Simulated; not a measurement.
# Charge state +1 of C_i (4-fold void) in SiC (P6_3mc)

Wanted: the geometry of C_i (4-fold void) at charge +1 in SiC (P6_3mc), and the states that it brings. We take a cell of 108 host atoms with 1 C put in.

Method: plane-wave PAW DFT, r2SCAN; relaxation and single points of a defect supercell at fixed charge in a uniform background.

## 1. The starting structure

The cell holds 109 atoms: 54 Si and 55 C. Cell: a = 9.236 Å, b = 9.236 Å, c = 15.108 Å, α = 90.0°, β = 90.0°, γ = 120.0°. It derives from SiC (space group P6_3mc). Nearest the centre at fractional (0.667, 0.667, 0.125): C109 at 0.00 Å, Si100 at 1.89 Å, Si88 at 1.89 Å, Si52 at 1.89 Å, Si102 at 1.89 Å, C108 at 2.18 Å, C96 at 2.18 Å, C60 at 2.18 Å. The cell carries charge +1.

The host's dielectric constants go in as inputs: (7.09, 7.09, 7.35) for the electrons alone, (10.43, 10.43, 10.95) with the ions, computed on the host (DFPT, PBEsol, on the r2SCAN cell), and a cell off the functional's own equilibrium shifts the ionic part.

The cell's shortest repeat is 9.2 Å.

The total moment is held at 1 μB.

## 2. Relaxation, r2SCAN

Each atom starts 0.05 Å or so off its site in a random direction: a symmetric start keeps its symmetry, and would miss off-centre moves and Jahn–Teller distortions. Forces are taken at one point at (¼, ¼, ¼). The cell holds 1 electron fewer than the neutral one, with a uniform background that keeps it neutral on the whole. The electron count is odd, so at least one spin is unpaired; this run locks the moment at 1 μB.

Input file qp1_M1.relax/input.yaml:

```yaml
crystal:
  lattice:
    - [9.23599493, 0.0, 0.0]
    - [-4.61799746, 7.99860624, 0.0]
    - [0.0, 0.0, 15.1078644]
  atoms:
    - { symbol: Si, position: [0.11111111, 0.22222222, 0.8329854] }
    - { symbol: Si, position: [0.22222222, 0.11111111, 0.3329854] }
[... 1 atom line left out ...]
    - { symbol: Si, position: [0.11111111, 0.22222222, 0.16650102] }
[... 1 atom line left out ...]
    - { symbol: Si, position: [0.0, 0.0, 0.99972248] }
[... 3 atom lines left out ...]
    - { symbol: C, position: [0.22222222, 0.11111111, 0.20799668] }
[... 1 atom line left out ...]
    - { symbol: C, position: [0.11111111, 0.22222222, 0.04152848] }
[... 1 atom line left out ...]
    - { symbol: Si, position: [0.22222222, 0.44444444, 0.3329854] }
[... 1 atom line left out ...]
    - { symbol: Si, position: [0.11111111, 0.55555556, 0.16650102] }
[... 5 atom lines left out ...]
    - { symbol: C, position: [0.22222222, 0.44444444, 0.20799668] }
[... 1 atom line left out ...]
    - { symbol: C, position: [0.11111111, 0.55555556, 0.04152848] }
[... 3 atom lines left out ...]
    - { symbol: Si, position: [0.11111111, 0.88888889, 0.16650102] }
[... 1 atom line left out ...]
    - { symbol: Si, position: [0.0, 0.66666667, 0.99972248] }
[... 3 atom lines left out ...]
    - { symbol: C, position: [0.22222222, 0.77777778, 0.20799668] }
[... 1 atom line left out ...]
    - { symbol: C, position: [0.11111111, 0.88888889, 0.04152848] }
[... 3 atom lines left out ...]
    - { symbol: Si, position: [0.44444444, 0.22222222, 0.16650102] }
[... 7 atom lines left out ...]
    - { symbol: C, position: [0.44444444, 0.22222222, 0.04152848] }
    - { symbol: Si, position: [0.44444444, 0.55555556, 0.8329854] }
    - { symbol: Si, position: [0.55555556, 0.44444444, 0.3329854] }
[... 1 atom line left out ...]
    - { symbol: Si, position: [0.44444444, 0.55555556, 0.16650102] }
[... 1 atom line left out ...]
    - { symbol: Si, position: [0.33333333, 0.33333333, 0.99972248] }
[... 3 atom lines left out ...]
    - { symbol: C, position: [0.55555556, 0.44444444, 0.20799668] }
[... 1 atom line left out ...]
    - { symbol: C, position: [0.44444444, 0.55555556, 0.04152848] }
[... 1 atom line left out ...]
    - { symbol: Si, position: [0.55555556, 0.77777778, 0.3329854] }
[... 1 atom line left out ...]
    - { symbol: Si, position: [0.44444444, 0.88888889, 0.16650102] }
[... 1 atom line left out ...]
    - { symbol: Si, position: [0.33333333, 0.66666667, 0.99972248] }
[... 3 atom lines left out ...]
    - { symbol: C, position: [0.55555556, 0.77777778, 0.20799668] }
[... 1 atom line left out ...]
    - { symbol: C, position: [0.44444444, 0.88888889, 0.04152848] }
[... 1 atom line left out ...]
    - { symbol: Si, position: [0.88888889, 0.11111111, 0.3329854] }
[... 1 atom line left out ...]
    - { symbol: Si, position: [0.77777778, 0.22222222, 0.16650102] }
[... 1 atom line left out ...]
    - { symbol: Si, position: [0.66666667, 0.0, 0.99972248] }
[... 3 atom lines left out ...]
    - { symbol: C, position: [0.88888889, 0.11111111, 0.20799668] }
[... 1 atom line left out ...]
    - { symbol: C, position: [0.77777778, 0.22222222, 0.04152848] }
    - { symbol: Si, position: [0.77777778, 0.55555556, 0.8329854] }
    - { symbol: Si, position: [0.88888889, 0.44444444, 0.3329854] }
[... 1 atom line left out ...]
    - { symbol: Si, position: [0.77777778, 0.55555556, 0.16650102] }
[... 1 atom line left out ...]
    - { symbol: Si, position: [0.66666667, 0.33333333, 0.99972248] }
[... 3 atom lines left out ...]
    - { symbol: C, position: [0.88888889, 0.44444444, 0.20799668] }
[... 1 atom line left out ...]
    - { symbol: C, position: [0.77777778, 0.55555556, 0.04152848] }
    - { symbol: Si, position: [0.77777778, 0.88888889, 0.8329854] }
    - { symbol: Si, position: [0.88888889, 0.77777778, 0.3329854] }
[... 1 atom line left out ...]
    - { symbol: Si, position: [0.77777778, 0.88888889, 0.16650102] }
[... 1 atom line left out ...]
    - { symbol: Si, position: [0.66666667, 0.66666667, 0.99972248] }
    - { symbol: C, position: [0.66666667, 0.66666667, 0.87436694] }
    - { symbol: C, position: [0.66666667, 0.66666667, 0.37436694] }
[... 1 atom line left out ...]
    - { symbol: C, position: [0.88888889, 0.77777778, 0.20799668] }
[... 1 atom line left out ...]
    - { symbol: C, position: [0.77777778, 0.88888889, 0.04152848] }
    - { symbol: C, position: [0.666667, 0.666667, 0.124613] }
  host:
    repeats: [3, 3, 1]
    atoms:
      - { symbol: Si, position: [0.33333333, 0.66666667, 0.8329854] }
      - { symbol: Si, position: [0.66666667, 0.33333333, 0.3329854] }
      # ... 10 more atoms of the perfect host
total_charge: 1
basis:
  ecutwfc: 500
  xc_grid: 2
hamiltonian:
  xc: r2scan
  pseudopotentials: { kind: paw, paw: { folder: soft_1 } }
kpoints:
  mp_grid: { grid: [1, 1, 1], shift: [0.25, 0.25, 0.25] }
magnetization:
  spin_polarized: true
  initial_magnetization: 1
  spin_locking: { lock_magnetization: hard }
scf:
  occupations: { method: fixed }
  max_iter: 100
output:
  forces: true
  charged_corrections:
    epsilon: [7.09, 7.09, 7.35]
    static_epsilon: [10.43, 10.43, 10.95]
    defect_position: [0.666667, 0.666667, 0.124613]
relax:
  f_tol: 0.02
  max_steps: 80
  random_displacement: { amplitude: 0.05, seed: 21 }
checkpoint:
  write: "../qp1_M1.relax.run"
  compress: false
  write_wavefunctions: true
  write_every: 100000
```

Launch:

```sh
$ dft run input.yaml --threads 4 --pin off --max-ram 15073MiB --backend cpu --events-out ev --progress --plain --runs-dir out
```

Numbers of over 12 decimals in the logs are rounded to 6 here.

The program printed:

```text
[... repeated set-up lines and file paths are left out, and long positions are rounded to six places ...]
Warning: This run holds its total moment fixed (magnetization.spin_locking.lock_magnetization: hard) and mixes its density by anderson or broyden (scf.mixing.algorithm, typed or taken by auto). [...]
Engine: dft, aarch64-unknown-linux-gnu
Pseudopotentials: kind: paw
Pseudopotential: Si, paw, valence charge 4, recommended cutoff 500 eV (meta_gga), soft_1/Si.paw
Pseudopotential: C, paw, valence charge 4, recommended cutoff 500 eV (meta_gga), soft_1/C.paw
Functional definition: r2SCAN
  parameter k0 = 0.174
  parameter k1 = 0.065
  parameter a1 = 4.9479
  exchange = r2scan_x(k0 = k0, k1 = k1, a1 = a1)
  correlation = r2scan_c
Crystal: 109 atoms, lattice volume = 1116.095 Å³
Basis set: ecut = 500 eV, 28399 PW (Γ), exchange–correlation on 144×144×240 points (8 copies of the dense FFT grid, shifted against one another)
Bands: 327, of which v1, the nominal top of the filled ones, is band 218 counted from 1 (217 counted from 0)
Symmetry: 1 space group operations
k-points: 1
Non-local potential: Si, projectors of the file, l = 0: 2, l = 1: 2, l = 2: 1
Non-local potential: C, projectors of the file, l = 0: 2, l = 1: 2, l = 2: 1
PAW form: soft (Blöchl's): semilocal exchange-correlation on the pseudo side does not see the compensation charge
PAW frozen core: Si, regenerated for the run's functional (the file was generated under x = pbe(κ = 0.804, μ = 0.219515), c = pbe(β = 0.066725))
PAW frozen core: C, regenerated for the run's functional (the file was generated under x = pbe(κ = 0.804, μ = 0.219515), c = pbe(β = 0.066725))
PAW one-centre angular grid: Si, 302 points (default); XC on 160 Gauss nodes
PAW one-centre angular grid: C, 302 points (default); XC on 219 of its mesh's 2255 points in the sphere
Initial density: superposition of atomic densities (chi_scale 0.1, normalization cell)
Starting moments: Σ|m| = 1 μB on 109 of 109 sites
Initial wavefunctions: pseudopotential atomic-orbital guess
Functional: x = r2scan, c = r2scan; τ floored in thin density (d = 2e-4 eV/Å³)
SCF iter   1: F=—  HF=-48456.979521 eV  |F-HF|=—  |Δ(HF+E_count)|=         —  Δρ=7.23e-2 (↑7.23e-2 ↓7.19e-2)  dr2=2.87e2  dr2_τ=7.44e0  dr2_m=1.84e-1  M=1.000 μB ∫|m|=1.014 μB  β_m=1.20  ethr=3.10e-3  ⟨swp⟩=4.0  Hψ=2238  notcnv=0  defer=214
preconditioner: auto → Resta (q_TF=auto, 2.332 Å⁻¹)  ε∞=3.9  [insulator: Δε(μ)=0.468 eV  Ē_g=13.729 eV  n_scr=244 (ndim 8)  ℏωp=23.2 eV  f_vac=0.000  ε∞_Penn≈3.9]
spin=Collinear: Resta preconditioning applied to the charge; magnetization (m = ρ↑ − ρ↓) channel mixes plain (no charge-response kernel on spin).
SCF iter   2: F=—  HF=-48400.528203 eV  |F-HF|=—  |Δ(HF+E_count)|=    5.65e1  Δρ=4.19e-2 (↑4.19e-2 ↓4.19e-2)  dr2=9.38e1  dr2_τ=3.92e-1  dr2_m=2.68e-3  M=1.000 μB ∫|m|=1.155 μB  β_m=1.20  ethr=3.10e-3  ⟨swp⟩=3.0  Hψ=1115  notcnv=0  defer=214  κ⁻¹=1.0e0(r=1)
SCF iter   3: F=—  HF=-48383.098025 eV  |F-HF|=—  |Δ(HF+E_count)|=    1.74e1  Δρ=1.58e-2 (↑1.57e-2 ↓1.58e-2)  dr2=7.80e0  dr2_τ=3.57e-2  dr2_m=4.33e-3  M=1.000 μB ∫|m|=1.242 μB  β_m=1.20  ethr=3.10e-3  ⟨swp⟩=3.0  Hψ=1009  notcnv=0  defer=214  κ⁻¹=6.2e-2(r=2)
SCF iter   4: F=—  HF=-48383.876483 eV  |F-HF|=—  |Δ(HF+E_count)|=   7.78e-1  Δρ=1.04e-2 (↑1.04e-2 ↓1.04e-2)  dr2=2.75e0  dr2_τ=1.49e-2  dr2_m=5.41e-4  M=1.000 μB ∫|m|=1.205 μB  β_m=1.20  ethr=1.79e-3  ⟨swp⟩=3.0  Hψ=946  notcnv=0  defer=214  κ⁻¹=3.6e-3(r=3)
SCF iter   5: F=—  HF=-48384.336057 eV  |F-HF|=—  |Δ(HF+E_count)|=   4.60e-1  Δρ=1.44e-3 (↑1.27e-3 ↓1.44e-3)  dr2=6.91e-2  dr2_τ=1.10e-3  dr2_m=2.12e-3  M=1.000 μB ∫|m|=1.179 μB  β_m=1.20  ethr=6.33e-4  ⟨swp⟩=3.0  Hψ=890  notcnv=0  defer=214  κ⁻¹=1.2e-4(r=4)
SCF iter   6: F=—  HF=-48384.345359 eV  |F-HF|=—  |Δ(HF+E_count)|=   9.30e-3  Δρ=6.79e-4 (↑6.76e-4 ↓6.79e-4)  dr2=1.54e-2  dr2_τ=1.09e-4  dr2_m=2.15e-4  M=1.000 μB ∫|m|=1.184 μB  β_m=1.20  ethr=1.59e-5  ⟨swp⟩=3.0  Hψ=1004  notcnv=0  defer=215  κ⁻¹=5.9e-5(r=5)
SCF iter   7: F=—  HF=-48384.347564 eV  |F-HF|=—  |Δ(HF+E_count)|=   2.21e-3  Δρ=4.66e-4 (↑4.66e-4 ↓4.64e-4)  dr2=5.42e-3  dr2_τ=3.98e-5  dr2_m=1.92e-5  M=1.000 μB ∫|m|=1.181 μB  β_m=1.20  ethr=3.53e-6  ⟨swp⟩=2.5  Hψ=890  notcnv=0  defer=215  κ⁻¹=1.3e-5(r=6)
SCF iter   8: F=—  HF=-48384.348544 eV  |F-HF|=—  |Δ(HF+E_count)|=   9.80e-4  Δρ=1.99e-4 (↑1.88e-4 ↓1.99e-4)  dr2=8.89e-4  dr2_τ=8.07e-6  dr2_m=2.20e-5  M=1.000 μB ∫|m|=1.178 μB  β_m=1.20  ethr=1.25e-6  ⟨swp⟩=2.0  Hψ=991  notcnv=0  defer=215  κ⁻¹=3.4e-6(r=7)
SCF iter   9: F=—  HF=-48384.349063 eV  |F-HF|=—  |Δ(HF+E_count)|=   5.19e-4  Δρ=6.68e-5 (↑6.68e-5 ↓6.56e-5)  dr2=1.74e-4  dr2_τ=1.05e-6  dr2_m=2.75e-6  M=1.000 μB ∫|m|=1.179 μB  β_m=1.20  ethr=2.04e-7  ⟨swp⟩=2.0  Hψ=880  notcnv=0  defer=215  κ⁻¹=6.7e-7(r=8)
SCF iter  10: F=—  HF=-48384.349096 eV  |F-HF|=—  |Δ(HF+E_count)|=   3.26e-5  Δρ=2.50e-5 (↑2.05e-5 ↓2.50e-5)  dr2=1.47e-5  dr2_τ=1.73e-7  dr2_m=7.96e-7  M=1.000 μB ∫|m|=1.179 μB  β_m=1.20  ethr=4.01e-8  ⟨swp⟩=2.0  Hψ=884  notcnv=0  defer=215  κ⁻¹=3.0e-7(r=8)
SCF iter  11: F=—  HF=-48384.349099 eV  |F-HF|=—  |Δ(HF+E_count)|=   3.55e-6  Δρ=1.42e-5 (↑1.15e-5 ↓1.42e-5)  dr2=4.35e-6  dr2_τ=3.61e-8  dr2_m=1.96e-7  M=1.000 μB ∫|m|=1.179 μB  β_m=1.20  ethr=2.30e-9  ⟨swp⟩=4.0  Hψ=1814  notcnv=0  κ⁻¹=6.6e-7(r=8)
SCF iter  12: F=-48384.349100 eV  HF=-48384.349100 eV  |F-HF|=1.57e-7  |Δ(HF+E_count)|=   8.27e-7  Δρ=6.81e-6 (↑6.81e-6 ↓6.67e-6)  dr2=1.27e-6  dr2_τ=9.99e-9  dr2_m=1.63e-8  M=1.000 μB ∫|m|=1.179 μB  ethr=1.00e-9  ⟨swp⟩=4.0  Hψ=1543  notcnv=0
SCF 1 converged in 12 iterations: F = -48384.349100 eV  dr2 = 1.27e-6
  greatest PAW one-centre occupation: 0.801 electrons in one spin orbital (limit 2), on the C atom at site 108 (counted from 0), in its partial waves of l = 0
relax step   1: F+E_penalty+E_count = -48384.34909987 eV  Δ(F+E_penalty+E_count) = +0.000e0 eV  max|allowed force component| = 4.465e0 eV/Å  Δτ_max = 0.0000 Å  (12 SCF iters, dr2 threshold 1.00e-5 eV, accepted)
[... the SCF cycles and remarks between the steps are left out from here to the last step ...]
relax step   2: F+E_penalty+E_count = -48387.71917795 eV  Δ(F+E_penalty+E_count) = -3.370e0 eV  max|allowed force component| = 2.670e0 eV/Å  Δτ_max = 0.0997 Å  (8 SCF iters, dr2 threshold 1.00e-4 eV, accepted)
relax step   3: F+E_penalty+E_count = -48388.93759644 eV  Δ(F+E_penalty+E_count) = -1.218e0 eV  max|allowed force component| = 2.019e0 eV/Å  Δτ_max = 0.2000 Å  (8 SCF iters, dr2 threshold 1.00e-4 eV, accepted)
[...]
SCF iter   2: F=—  HF=-48390.952786 eV  |F-HF|=—  |Δ(HF+E_count)|=   1.05e-5  Δρ=3.82e-5 (↑3.82e-5 ↓3.72e-5)  dr2=6.81e-5  dr2_τ=7.76e-8  dr2_m=1.30e-7  M=1.000 μB ∫|m|=1.209 μB  β_m=1.20  ethr=3.08e-8  ⟨swp⟩=2.0  Hψ=1105  notcnv=0  defer=208  κ⁻¹=1.0e0(r=1)
SCF iter   3: F=—  HF=-48390.952325 eV  |F-HF|=—  |Δ(HF+E_count)|=   4.61e-4  Δρ=1.86e-5 (↑1.79e-5 ↓1.86e-5)  dr2=1.44e-5  dr2_τ=2.81e-8  dr2_m=6.49e-8  M=1.000 μB ∫|m|=1.209 μB  β_m=1.20  ethr=1.56e-8  ⟨swp⟩=2.0  Hψ=883  notcnv=0  defer=206  κ⁻¹=2.5e-1(r=2)
SCF iter   4: F=—  HF=-48390.952323 eV  |F-HF|=—  |Δ(HF+E_count)|=   1.99e-6  Δρ=6.33e-6 (↑6.33e-6 ↓6.10e-6)  dr2=1.65e-6  dr2_τ=5.82e-9  dr2_m=2.14e-8  M=1.000 μB ∫|m|=1.209 μB  β_m=1.20  ethr=3.31e-9  ⟨swp⟩=2.0  Hψ=883  notcnv=0  defer=206  κ⁻¹=9.1e-3(r=3)
SCF iter   5: F=—  HF=-48390.952323 eV  |F-HF|=—  |Δ(HF+E_count)|=   8.60e-8  Δρ=3.01e-6 (↑2.82e-6 ↓3.01e-6)  dr2=2.74e-7  dr2_τ=1.59e-9  dr2_m=8.15e-9  M=1.000 μB ∫|m|=1.209 μB  β_m=1.20  ethr=3.79e-10  ⟨swp⟩=2.5  Hψ=884  notcnv=0  defer=206  κ⁻¹=2.6e-3(r=4)
SCF iter   6: F=—  HF=-48390.952323 eV  |F-HF|=—  |Δ(HF+E_count)|=   8.21e-8  Δρ=1.61e-6 (↑1.45e-6 ↓1.61e-6)  dr2=6.91e-8  dr2_τ=3.82e-10  dr2_m=1.74e-9  M=1.000 μB ∫|m|=1.209 μB  β_m=1.20  ethr=2.30e-11  ⟨swp⟩=4.0  Hψ=1859  notcnv=0  κ⁻¹=6.3e-4(r=5)
SCF iter   7: F=-48390.952323 eV  HF=-48390.952323 eV  |F-HF|=3.25e-9  |Δ(HF+E_count)|=   2.40e-8  Δρ=6.41e-7 (↑6.41e-7 ↓5.94e-7)  dr2=1.23e-8  dr2_τ=8.36e-11  dr2_m=3.11e-10  M=1.000 μB ∫|m|=1.209 μB  ethr=1.59e-11  ⟨swp⟩=4.0  Hψ=1696  notcnv=0
SCF 22 converged in 7 iterations: F = -48390.952323 eV  dr2 = 1.23e-8
relax step  22: F+E_penalty+E_count = -48390.95232345 eV  Δ(F+E_penalty+E_count) = -8.409e-5 eV  max|allowed force component| = 1.522e-2 eV/Å  Δτ_max = 0.0016 Å  (7 SCF iters, accepted)
NSCF: frozen V_eff on 1 k-points
the band table was solved once a step of the walk had ended and its energy, with any forces and stress, was formed, with the checks that follow a solve (3452 applications of the Hamiltonian). They found nothing against the state; [...]
iter 1 solved again at ethr=2.83e-12 eV; its pass at ethr=3.10e-3 eV (dr2=1.23e-8 eV) is discarded
SCF iter   1: F=—  HF=-48390.952323 eV  |F-HF|=—  |Δ(HF+E_count)|=         —  Δρ=6.42e-7 (↑6.42e-7 ↓5.94e-7)  dr2=1.23e-8  dr2_τ=8.39e-11  dr2_m=3.12e-10  M=1.000 μB ∫|m|=1.209 μB  β_m=1.20  ethr=2.83e-12  ⟨swp⟩=1.0  Hψ=1822  notcnv=0
SCF iter   2: F=-48390.952323 eV  HF=-48390.952323 eV  |F-HF|=2.22e-9  |Δ(HF+E_count)|=   2.48e-9  Δρ=4.47e-7 (↑4.47e-7 ↓4.36e-7)  dr2=6.63e-9  dr2_τ=3.29e-11  dr2_m=1.33e-11  M=1.000 μB ∫|m|=1.209 μB  ethr=2.83e-12  ⟨swp⟩=3.0  Hψ=1262  notcnv=0
SCF 23 converged in 2 iterations: F = -48390.952323 eV  dr2 = 6.63e-9
NSCF: frozen V_eff on 1 k-points
the band table was solved once a step of the walk had ended and its energy, with any forces and stress, was formed, with the checks that follow a solve (2111 applications of the Hamiltonian). They found nothing against the state; [...]
SCF converged after 2 iterations
Stability not checked: this state was not tested for a lower state beside it, because the mixer in use, unlike msr1, does not test its closes by its own steps (another_mixer; see scf.mixing.algorithm and scf.lower_state_search)
Magnetization: 1.0000 μB (218.0000 up, 217.0000 down)
Absolute magnetization: 1.2145 μB (∫|ρ↑−ρ↓|, with the PAW one-centre terms)
Spin contamination: 0.0085 ħ² per cell (⟨S²⟩ above its minimum at these occupations)
Per-site moments (μB) at R_I (Å): [(-9.983522782911939e-6, 0.775257), (4.118708717330803e-5, 0.774259), (-2.7834922536087315e-6, 0.776236), [... 106 left out ...]
Free energy (F): -48390.952323 eV
Harris-Foulkes:  -48390.952323 eV  (|F-HF|=2.22e-9)
Internal energy: -48390.952323 eV  (E = F + TS)
E sigma→0 (E₀):  -48390.952323 eV
Fermi energy:    10.373545 (↑ 10.373545, ↓ 9.580553) eV
--- Per-component energies (eV) ---
  E_band       = 1389.625386
  E_kinetic    = 7299.485925
  E_local      = -5262.896068  (includes V_loc(G=0)·N_el)
  E_nonlocal   = 2403.297614
  E_hartree    = 1790.950954
  E_xc         = -5518.995777
  E_vxc        = -6418.478297  (∫ρ·V_xc dr)
  E_paw        = -33576.102365  (= ΣΔE_a)
  E_vpaw       = -512.778899  (= ΣTr[D̂ρ^β])
  E_aug_tail   = 0.000811  (compensation charges beyond the density's cutoff)
  E_vtau       = 299.092335  (kinetic-family band-sum trace: ∫τ·v_τ [+ j·A + Jᵃ·Aᵃ] dr)
  E_ewald      = -15521.203467
  E_core_change = -5.489951  (= ΣΔE_core)
  E_smearing   = -0.000000  (= −TS)
  E_closure    = 0.000000  (closes the sum)
  E_deformation_potential = 18.190943  (in the stress; not in F)
  Σ components = -48390.952323   (vs F -48390.952323, Δ=0.00e0)
--- Forces (eV/Å), atoms counted from 1 ---
  atom   1  Si     0.00063347     0.00290037    -0.00021430
  atom   2  Si     0.00189287     0.00069475    -0.00194410
  [... 49 atoms left out ...]
  atom  52  Si    -0.00055597     0.00020271    -0.00212131
  [... 7 atoms left out ...]
  atom  60  C      0.00001098    -0.00172677    -0.00144203
  [... 9 atoms left out ...]
  atom  70  C      0.00105745     0.00252032    -0.00480719
  [... 17 atoms left out ...]
  atom  88  Si     0.00051263     0.00271548    -0.00250016
  [... 7 atoms left out ...]
  atom  96  C     -0.00070358    -0.00267005    -0.00329041
  [... 3 atoms left out ...]
  atom 100  Si     0.00078627    -0.00940708    -0.00058938
  [... 1 atom left out ...]
  atom 102  Si     0.00063472     0.00096180     0.00156160
  [... 3 atoms left out ...]
  atom 106  C     -0.00066824     0.00333494     0.00265631
  [... 1 atom left out ...]
  atom 108  C     -0.00520143     0.00132075    -0.00009875
  atom 109  C     -0.00319402     0.00778039    -0.01557620
  max |Σ_I F_I| component: 3.69e-2 eV/Å
--- Charged-cell corrections in eV (Makov–Payne, q = +1.000 e, ε = [10.430, 10.430, 10.950]) ---
  F (periodic)     = -48390.952323  (uncorrected; the corrections below are reported, never added to it)
  E_corr1          = +0.166523  (monopole, q²α_M/2ε̄L, of the cell on which ε is isotropic)
  F Makov-Payne    = -48390.785801  (F + E_corr1; no measured alignment; for a localised charge, not one spread in a band: unchecked)
  no potential alignment in this run, which stands beside a crystal: run the host's input off dft write-host-input, and read the two finished runs by dft place-levels (neither reads a slab, a wire or a sheet, whose cell leaves a vacuum)
--- Band table (eV) ---
  k-point 0 ↑: bands = ["-7.4661", "-6.3421", "-6.0576", "-5.9260", [... 319 left out ...] "18.1816", "18.2112", "18.2396", "18.2699"]
  k-point 0 ↓: bands = ["-7.1361", "-6.3209", "-6.0469", "-5.9184", [... 319 left out ...] "18.1919", "18.2201", "18.2600", "18.2798"]
--- Relaxed structure (22 steps of the walk, 18 accepted, 0 SCFs on fresh bases) ---
  F+E_penalty+E_count = -48390.95232345 eV   max|allowed force component| = 1.522e-2 eV/Å
  atoms:
    - { symbol: Si, position: [0.105289, 0.216894, 0.832545] }
    - { symbol: Si, position: [0.225807, 0.112405, 0.334047] }
    [... 49 atoms left out ...]
    - { symbol: Si, position: [0.440532, 0.547296, 0.162546] }
    [... 7 atoms left out ...]
    - { symbol: C, position: [0.433884, 0.545775, 0.038565] }
    [... 9 atoms left out ...]
    - { symbol: C, position: [0.557523, 0.778713, 0.191879] }
    [... 17 atoms left out ...]
    - { symbol: Si, position: [0.778139, 0.555942, 0.166933] }
    [... 7 atoms left out ...]
    - { symbol: C, position: [0.772455, 0.553959, 0.041737] }
    [... 3 atoms left out ...]
    - { symbol: Si, position: [0.825772, 0.910665, 0.207295] }
    [... 1 atom left out ...]
    - { symbol: Si, position: [0.652698, 0.651738, 0.992642] }
    [... 3 atoms left out ...]
    - { symbol: C, position: [0.905889, 0.771609, 0.220026] }
    [... 1 atom left out ...]
    - { symbol: C, position: [0.747367, 0.872640, 0.028503] }
    - { symbol: C, position: [0.695075, 0.836076, 0.120670] }
```

Elapsed: 22 min, on 4 threads of Arm Neoverse V2, shared host; peak memory 5.3 GiB.

[end of part 1 of 2]

[Logs are printed without paths, hosts, clocks, repeated set-up lines and the standing remarks that a program may print on its own settings, such as how far it seeks lower states.]

[Hosts, paths, dates, database ids (printed as entryN), source tags and the programs' standing remarks are cut or masked in the printed files.]

[A defect's name tells the site on which it was built; relaxed atoms can leave that site.]

[For some hosts the program warned that the k-mesh of the response run may be too coarse for force constants and the static dielectric constant; such warnings are not shown here.]
